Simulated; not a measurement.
# Convergence of a linear-scaling basis for P-1 (COD entry) HgC4F6, size series (88 atoms)

Aim: test how closely localised support functions follow the reference on P-1 (COD entry) HgC4F6, size series (88 atoms), and at what cost. A setting counts as converged where the r.m.s. difference of forces stays under 1 % of the r.m.s. force.

Calculated with an electronic-structure code; Kohn-Sham DFT, PBE, PAW (set soft_2), plane waves.

Report form: the programs' logs are mostly left out.

## 1. The starting structure

The cell holds 88 atoms: 8 Hg, 32 C and 48 F. Its edges and angles: a = 9.912 Å, b = 11.466 Å, c = 12.788 Å, α = 104.6°, β = 109.3°, γ = 107.2°. It derives from HgC4F6 (P-1, COD entry), repeated 2×2×2. P-1 (COD entry) HgC4F6 (cell 4.956, 5.733, 6.394, 104.6, 109.3, 107.2), 2 x 2 x 2 conventional cells; ideal positions.

Before any run, some limits are plain. No spin–orbit coupling is included, so levels derived from the heavy atoms are approximate.

## 2. Plane-wave single point

This run is the reference for what follows, at a cutoff of 420 eV.

The input, input.yaml:

```yaml
crystal:
  lattice:
    - [9.912, 0.0, 0.0]
    - [-3.38294, 10.95559, 0.0]
    - [-4.23083, -4.67329, 11.12625]
  atoms:
    - { symbol: Hg, position: [0.0, 0.0, 0.0] }
    - { symbol: C, position: [0.1055, 0.0655, 0.40455] }
    - { symbol: C, position: [0.3945, 0.4345, 0.09545] }
    - { symbol: C, position: [0.096, 0.162, 0.3686] }
    - { symbol: C, position: [0.404, 0.338, 0.1314] }
    - { symbol: F, position: [0.19405, 0.00635, 0.37215] }
    - { symbol: F, position: [0.30595, 0.49365, 0.12785] }
    - { symbol: F, position: [0.1653, 0.2052, 0.3085] }
[... 76 atom lines left out ...]
    - { symbol: F, position: [0.6653, 0.7052, 0.8085] }
    - { symbol: F, position: [0.8347, 0.7948, 0.6915] }
    - { symbol: F, position: [0.514, 0.72935, 0.89145] }
    - { symbol: F, position: [0.986, 0.77065, 0.60855] }
kpoints:
  mp_grid: { grid: [2, 1, 1] }
hamiltonian:
  xc: pbe
scf:
  occupations: { method: gaussian, width: 0.025 }
output:
  forces: true
  stress: true
  populations: intrinsic
  dos:
    method: { smearing: { sigma: 0.08 } }
    de: 0.1
    projected: { site_lists: { C: [C], F: [F], Hg: [Hg] } }
  eigenvalues: true
  write_density: true
  write_potential: true
  volumetric_format: npy
  elf: true
```

Command:

```
> dft run input.yaml --threads 8 --pin off --max-ram 15872MiB --backend cpu --events-out ev --progress --plain --runs-dir out
```

Wall time 19 s (8 threads of Arm Neoverse V2, shared host); peak memory 4.2 GiB.

Read from the output:

| Item | Value |
| --- | --- |
| free energy | -157274.9759 eV |
| free energy per atom | -1787.2156 eV/atom |
| SCF cycles | 8 |
| pressure | 8.064 GPa |
| r.m.s. force component | 0.6015 eV/Å |
| longest force | 2.125 eV/Å |
| Fermi energy | 5.43 eV |
| gap (highest filled to lowest empty level) | 3.554 eV |

The r.m.s. force component of 0.60 eV/Å and the pressure of 8.1 GPa set the scale for the differences below.

## 3. Support functions low

The cell is solved in localised support functions. The level low gives here a grid of 60×72×72 points and a radius of 3.69 Å.

This step: Kohn-Sham DFT, PBE, PAW (set soft_2), localised support functions (low).

input.yaml, the sections that differ from step 2:

```yaml
scf:
  occupations: { method: gaussian, width: 0.025 }
  eigensolver: { kind: { support_functions: { accuracy: low } } }
  max_iter: 150
output:
  forces: true
  eigenvalues: true
# crystal, kpoints, hamiltonian: as in step 2
```

It took 1.7 min on 8 threads; peak memory 4.3 GiB.

The program notes that the band table was not solved further than the SCF left it and it switched symmetry off.

Keys that differ from the reference: support_functions.accuracy = "low" and scf.max_iter = 150.

Forces differ from the reference by 3.8 meV/Å r.m.s., 0.64 % of their size, within a tolerance of 1 %; the energy by -7.2 meV/atom. It took 1.7 min and 12 cycles; the reference's time can't be set against it, since the two runs asked for unlike analyses.

## 4. Support functions medium

The level medium is asked for. Here it resolves to the same grid and radius as in the run with support functions low, so the basis is not new. Besides, the program derives a nominal cutoff of 631 eV for this run, against the reference's 420.

This step: Kohn-Sham DFT, PBE, PAW (set soft_2), localised support functions (medium).

input.yaml, the sections that differ from step 3:

```yaml
scf:
  occupations: { method: gaussian, width: 0.025 }
  eigensolver: { kind: { support_functions: { accuracy: medium } } }
  max_iter: 150
# crystal, kpoints, hamiltonian, output: as in step 3
```

Elapsed: 1.9 min, on 8 threads; peak memory 4.6 GiB; 15 min of CPU time.

Keys that differ from the reference: support_functions.accuracy = "medium" and scf.max_iter = 150.

Forces differ from the reference by 3.9 meV/Å r.m.s., 0.65 % of their size, within a tolerance of 1 %; the energy by -7.2 meV/atom. It took 1.9 min and 14 cycles; the reference's time can't be set against it, since the two runs asked for unlike analyses.

## 5. Support functions medium, radius 3.14 Å

The radius confines each support function; a larger one gives more freedom and more work per atom.

input.yaml, the sections that differ from step 4:

```yaml
scf:
  occupations: { method: gaussian, width: 0.025 }
  eigensolver: { kind: { support_functions: { accuracy: medium, radius: 3.14 } } }
  max_iter: 150
# crystal, kpoints, hamiltonian, output: as in step 4
```

It took 2.9 s on 8 threads; peak memory 0.44 GiB.

The program refuses radii under 3.51 Å for these atoms at this level.

## 6. Support functions medium, radius 3.58 Å

The radius confines each support function; a larger one gives more freedom and more work per atom. Besides, the program derives a nominal cutoff of 631 eV for this run, against the reference's 420.

input.yaml, the sections that differ from step 5:

```yaml
scf:
  occupations: { method: gaussian, width: 0.025 }
  eigensolver: { kind: { support_functions: { accuracy: medium, radius: 3.58 } } }
  max_iter: 150
# crystal, kpoints, hamiltonian, output: as in step 5
```

Wall time 1.8 min (8 threads); peak memory 4.4 GiB.

Keys that differ from the reference: support_functions.accuracy = "medium", support_functions.radius = 3.58 and scf.max_iter = 150.

Forces differ from the reference by 4.1 meV/Å r.m.s., 0.68 % of their size, within a tolerance of 1 %; the energy by -7.2 meV/atom. It took 1.8 min and 14 cycles; the reference's time can't be set against it, since the two runs asked for unlike analyses.

## 7. With scf.eigensolver.kind = "davidson"

Changed here: scf.eigensolver.kind = "davidson".

This step: Kohn-Sham DFT, PBE, PAW (set soft_2), plane waves.

input.yaml, the sections that differ from step 6:

```yaml
scf:
  occupations: { method: gaussian, width: 0.025 }
  eigensolver: { kind: davidson }
output:
  forces: true
  stress: true
  populations: intrinsic
  dos:
    method: { smearing: { sigma: 0.1 } }
    de: 0.1
    projected: { site_lists: { C: [C], F: [F], Hg: [Hg] } }
  eigenvalues: true
# crystal, kpoints, hamiltonian: as in step 6
```

It took 26 s on 8 threads; peak memory 4.5 GiB; 3.1 min of CPU time.

Forces differ from the reference by 0.008 meV/Å r.m.s., 0.0013 % of their size, well within a tolerance of 1 %.

## 8. The ladder side by side

Differences are against the plane-wave reference (Kohn-Sham DFT, PBE, PAW (set soft_2), plane waves), whose r.m.s. force component is 0.602 eV/Å. Energies are set beside the reference only for runs with its functional, potentials and electron count. Times are for 8 threads of Arm Neoverse V2, shared host. The reference's time includes the DOS, ELF, the stress and grids, which some other runs skip.

```csv
run,"Δ force, r.m.s. (meV/Å)",share of r.m.s. force (%),Δ energy (meV/atom),Δ pressure (GPa),Δ gap (eV),cycles,time,host memory (GiB)
reference,-,-,-,-,-,8,19 s,4.2
support functions low,3.85,0.639,-7.23,-,0.001,12,1.7 min,4.3
support functions medium,3.89,0.646,-7.23,-,4.0e-4,14,1.9 min,4.6
"support functions medium, radius 3.58 Å",4.08,0.679,-7.23,-,4.0e-4,14,1.8 min,4.4
scf.eigensolver.kind = "davidson",0.008,0.0013,0,-1.0e-4,0,8,26 s,4.5
```

## 9. What the reference run shows

The comparisons rest on this run, so its electronic structure is set out here.

Length of the force by element:

```csv
element,coordination,atoms,mean length of the force (eV/Å),spread,least,most
C,all,32,0.620,0.278,0.342,0.898
F,all,48,1.05,0.759,0.477,2.12
Hg,all,8,0,0,0,0
```

Intrinsic-atomic-orbital charges by element:

```csv
element,coordination,atoms,mean charge (e),spread,least,most
C,all,32,0.109,0.407,-0.297,0.516
F,all,48,-0.256,0.0267,-0.29,-0.225
Hg,all,8,1.10,0,1.10,1.10
```

States in the cell by windows of 1 eV, zero at the Fermi level; the larger projections on atomic orbitals stand beside the total:

```csv
from (eV),to (eV),total,F p,C p,Hg d
-14,-13,0.0,0.0,0.0,0.0
-13,-12,32.0,19.1,3.6,1.0
-12,-11,28.0,17.7,5.6,1.5
-11,-10,37.9,21.8,10.0,2.9
-10,-9,46.1,28.3,11.9,4.6
-9,-8,25.8,8.2,2.1,15.2
-8,-7,146.9,91.3,7.3,45.0
-7,-6,51.2,44.5,1.1,4.6
-6,-5,0.0,0.0,0.0,0.0
-5,-4,16.0,4.1,2.4,2.2
-4,-3,16.0,5.5,7.2,0.0
-3,-2,26.1,8.7,16.5,0.4
-2,-1,5.9,1.6,4.0,0.2
-1,1,0.0,0.0,0.0,0.0
1,2,3.3,0.4,1.6,0.0
2,3,22.8,2.4,11.4,0.0
3,4,25.9,3.0,16.0,0.4
4,5,32.1,3.9,12.1,0.8
```

The curve was stored every 0.100 eV, coarse against its broadening of 0.08 eV, so these counts are rough.

Between -26 and -14 eV lie 32 more states.

The stored curve holds about 464 of the 624 electrons; the rest, give or take the few that broadening carries across the Fermi level, lie in deeper levels below its range.

The levels nearest the highest filled one (over half full), pooled over k-points and spins:

```csv
level less the highest filled one (eV),occupation
-0.190,2
-0.190,2
-0.184,2
-0.184,2
-0.0127,2
0,2
3.55,0
3.64,0
3.77,0
3.78,0
3.86,0
3.90,0
```

Electrostatic potential energy in the ac plane at fractional y = 0.000, with atoms of Hg and F within 0.2 Å of it. With pseudopotentials it is smooth inside the atoms' cores, unlike the true potential.

Values in eV, 13 rows by 16 columns, each cell a mean:
```
-28  -6   5   4   8   7  -8 -33 -28  -6   5   4   8   7  -8 -33
  0  -6 -25 -35  -1   8   6   5   0  -6 -25 -35  -1   8   6   5
  7   6   0   3   9   9   9   9   7   6   0   3   9   9   9   9
  9   9   9  10   9   8   8   8   9   9   9  10   9   8   8   8
  6   8   8   7 -20 -33  -6  -1   6   8   8   7 -20 -33  -6  -1
-21 -10   5   7  -5  -4  -1 -12 -21 -10   5   7  -5  -4  -1 -12
-40 -18   5   8   9   7  -9 -40 -40 -18   5   8   9   7  -9 -40
 -8  -4  -7 -17   2   7   1 -11  -8  -4  -7 -17   2   7   1 -11
  3  -1 -20 -20   5   9   8   8   3  -1 -20 -20   5   9   8   8
  8   8   9   9  10   9   9   9   8   8   9   9  10   9   9   9
  8   9   9   9   0 -11   2   5   8   9   9   9   0 -11   2   5
  0   3   7   6 -25 -26  -7  -3   0   3   7   6 -25 -26  -7  -3
-39 -22   5   8   8   7  -2 -30 -39 -22   5   8   8   7  -2 -30
```
Columns run along a (9.9 Å; values clipped at the 3rd and 97th percentile), rows up along c (12.8 Å). Atoms in or near the plane, at fractional coordinates: Hg at (0.00, 0.00), F at (0.19, 0.37), Hg at (0.00, 0.50), F at (0.19, 0.87), F at (0.31, 0.13), F at (0.31, 0.63), Hg at (0.50, 0.00), F at (0.69, 0.37), Hg at (0.50, 0.50), F at (0.69, 0.87), F at (0.81, 0.13), F at (0.81, 0.63).

ELF in the ac plane at fractional y = 0.000, with atoms of Hg and F within 0.2 Å of it. It is the smooth field of the valence electrons, not physical close to the nuclei.

Ten even steps from '0' (0.00) to '9' (0.82), each cell a mean:
```
7543101100356675431011003566
4574368830244445743688302444
8976879940123489768799401234
9757889720013797578897200137
5314886300002553148863000025
0000221000000000002210000000
2100000135310121000001353101
7520002799843675200027998436
8521006987866985210069878669
4332017998569843320179985698
5554104652255455541046522554
8654100000235786541000002357
7543101100356675431011003566
4574368830244445743688302444
8976879940123489768799401234
9757889720013797578897200137
5314886300002553148863000025
0000221000000000002210000000
2100000135310121000001353101
7520002799843675200027998436
8521006987866985210069878669
4332017998569843320179985698
5554104652255455541046522554
8654100000235786541000002357
```
Columns run along a (9.9 Å), rows up along c (12.8 Å). Atoms in or near the plane, at fractional coordinates: Hg at (0.00, 0.00), F at (0.19, 0.37), Hg at (0.00, 0.50), F at (0.19, 0.87), F at (0.31, 0.13), F at (0.31, 0.63), Hg at (0.50, 0.00), F at (0.69, 0.37), Hg at (0.50, 0.50), F at (0.69, 0.87), F at (0.81, 0.13), F at (0.81, 0.63).

Mean intrinsic-atomic-orbital charges: C +0.11, F -0.26, Hg +1.10 e. The largest share in the top eV of filled states is C p (65 % of the projected weight), and in the lowest eV of empty states C p (77 % of the projected weight).

## 10. Structure statistics

Bonds and neighbours are counted at the geometry of the runs.

Density 3.99 g/cm³, 13.73 Å³ an atom.

Pair distribution functions g(r), in bins of 0.2 Å:

```csv
r (Å),total,F-F,F-C,F-Hg,C-C,C-Hg,Hg-Hg
1.20,1.22,0.00,3.08,0.00,0.00,0.00,0.00
1.40,3.31,0.00,5.50,0.00,8.55,0.00,0.00
1.60,0.00,0.00,0.00,0.00,0.00,0.00,0.00
1.80,0.00,0.00,0.00,0.00,0.00,0.00,0.00
2.00,0.51,0.00,0.00,0.00,0.00,7.70,0.00
2.20,0.82,1.48,0.97,0.00,0.00,0.00,0.00
2.40,0.73,0.00,1.85,0.00,0.00,0.00,0.00
2.60,0.28,0.94,0.00,0.00,0.00,0.00,0.00
2.80,0.26,0.87,0.00,0.00,0.00,0.00,0.00
3.00,1.11,0.73,0.53,4.61,0.00,3.40,0.00
3.20,1.91,3.55,0.48,3.92,2.10,0.00,0.00
3.40,1.30,1.21,1.72,0.00,1.94,0.00,0.00
3.60,1.38,1.29,1.52,3.23,0.57,0.00,0.00
3.80,1.57,0.92,3.12,0.00,0.50,0.00,0.00
4.00,0.81,0.62,0.95,0.00,0.94,1.85,0.00
4.20,0.61,0.00,0.55,1.15,0.41,3.41,0.00
4.40,0.87,0.86,0.76,2.04,0.00,1.60,0.00
4.60,0.61,0.31,0.71,0.92,1.08,0.00,0.00
4.80,1.03,0.60,1.07,0.00,1.26,3.88,0.00
5.00,1.39,1.87,0.81,2.40,1.81,0.00,4.86
5.20,0.55,1.11,0.19,0.75,0.56,0.00,0.00
5.40,0.79,0.92,0.87,0.00,0.79,1.06,0.00
5.60,0.83,1.18,0.63,0.00,1.22,0.96,0.00
5.80,1.43,1.59,1.05,1.80,2.46,0.00,3.67
6.00,0.78,0.75,0.84,1.11,0.84,0.00,0.00
6.20,0.93,0.43,1.70,0.00,0.59,0.79,0.00
6.40,1.90,1.71,1.84,1.47,2.93,0.74,8.77
6.60,1.34,1.45,1.38,1.39,0.85,1.38,2.69
```

Bonds by pair of elements; cutoffs follow the first minimum of g(r), held within bounds set by covalent radii, and pairs that aren't listed don't count as bonded:

```csv
pair A-B,cutoff (Å),bonds,mean length (Å),spread (Å),shortest (Å),B about A,A about B
F-C,1.62,48,1.32,0.032,1.28,1,1.5
C-C,1.73,16,1.32,0,1.32,1,1
C-Hg,2.33,16,2.00,0,2.00,0.5,2
```

How many atoms have how many bonded neighbours:

```csv
element,mean,1,2,3
C,3,0,0,32
F,1,48,0,0
Hg,2,0,8,0
```

First main peaks of g(r), for some of the pairs, lie near 1.32 Å (F-C), 2.95 Å (F-Hg), 1.32 Å (C-C), 1.98 Å (C-Hg) and 4.98 Å (Hg-Hg). By these cutoffs all C atoms have 3, all F atoms have 1 and all Hg atoms have 2 bonded neighbours.

The surroundings of F8, which bears the longest force, nearest first, numbered as they follow in the input and with coordinates relative to it.

```csv
atom,x,y,z,distance (Å),bonds,intrinsic-atomic-orbital charge (e),Fx,Fy,Fz (eV/Å)
F8,0.00,0.00,0.00,0.00,1,-0.22,1.31,1.23,-1.13
C4,-0.80,-0.75,0.67,1.28,3,0.52,-0.76,-0.08,0.47
F10,-1.93,-0.12,0.92,2.14,1,-0.25,-0.46,0.03,0.13
C2,-0.53,-1.98,1.07,2.31,3,-0.30,0.17,-0.29,0.02
F6,0.69,-2.48,0.71,2.67,1,-0.29,0.50,-0.11,-0.22
F9,1.87,1.53,-1.30,2.74,1,-0.22,-1.31,-1.23,1.13
F55,-1.15,1.65,-2.22,3.00,1,-0.25,0.46,-0.03,-0.13
F54,3.02,-0.12,0.92,3.16,1,-0.25,-0.46,0.03,0.13
C69,-0.87,-1.97,-2.37,3.20,3,-0.30,-0.17,0.29,-0.02
F28,-1.00,3.00,0.71,3.24,1,-0.29,0.50,-0.11,-0.22
F73,-2.08,-1.47,-2.01,3.25,1,-0.29,-0.50,0.11,0.22
C14,0.28,1.17,3.19,3.41,3,-0.30,-0.17,0.29,-0.02
Hg78,1.51,2.33,2.13,3.50,2,1.10,0.00,0.00,0.00
```

The column of bonds counts only the pairs F-C within 1.62 Å, C-C within 1.73 Å, C-Hg within 2.33 Å; other neighbours, such as metal atoms beside each other in a compound, aren't counted, and periodic images can show an atom twice.

## 11. What came out

```
free energy per atom                             : -1787.2156 eV/atom
density                                          : 3.987 g/cm³
pressure                                         : 8.064 GPa
r.m.s. force component                           : 0.6015 eV/Å
gap (highest filled to lowest empty level) : 3.554 eV
wall time of the 5 DFT runs                      : 6.2 min
```

In words: Against plane waves at 420 eV, the forces differ by 3.9 meV/Å (0.65 %) with support functions medium. At 88 atoms the fastest of the runs at a preset level, support functions low, takes roughly 5.5 times the time of plane waves (whose run also made extra analyses, so the like-for-like ratio is larger), in 12 SCF cycles against 8. Differences between support functions and plane waves include what basis error the plane-wave run still has.

Between filled and empty levels lie 3.55 eV on the run's k-points; the mesh holds the band edges only if they fold onto it, so the gap at this level can be narrower or closed. With the cutoffs above, all C atoms have 3, all F atoms have 1 and all Hg atoms have 2 bonded neighbours.

What to keep in mind: The geometry starts from published positions and isn't relaxed at this level: its force components are 0.60 eV/Å r.m.s. The pressure of 8.1 GPa says that the cell would expand at this level of theory.

[Logs are printed without paths, hosts, clocks, repeated set-up lines and the standing remarks that a program may print on its own settings, such as how far it seeks lower states.]

[Hosts, paths, dates, database ids (printed as entryN), source tags and the programs' standing remarks are cut or masked in the printed files.]
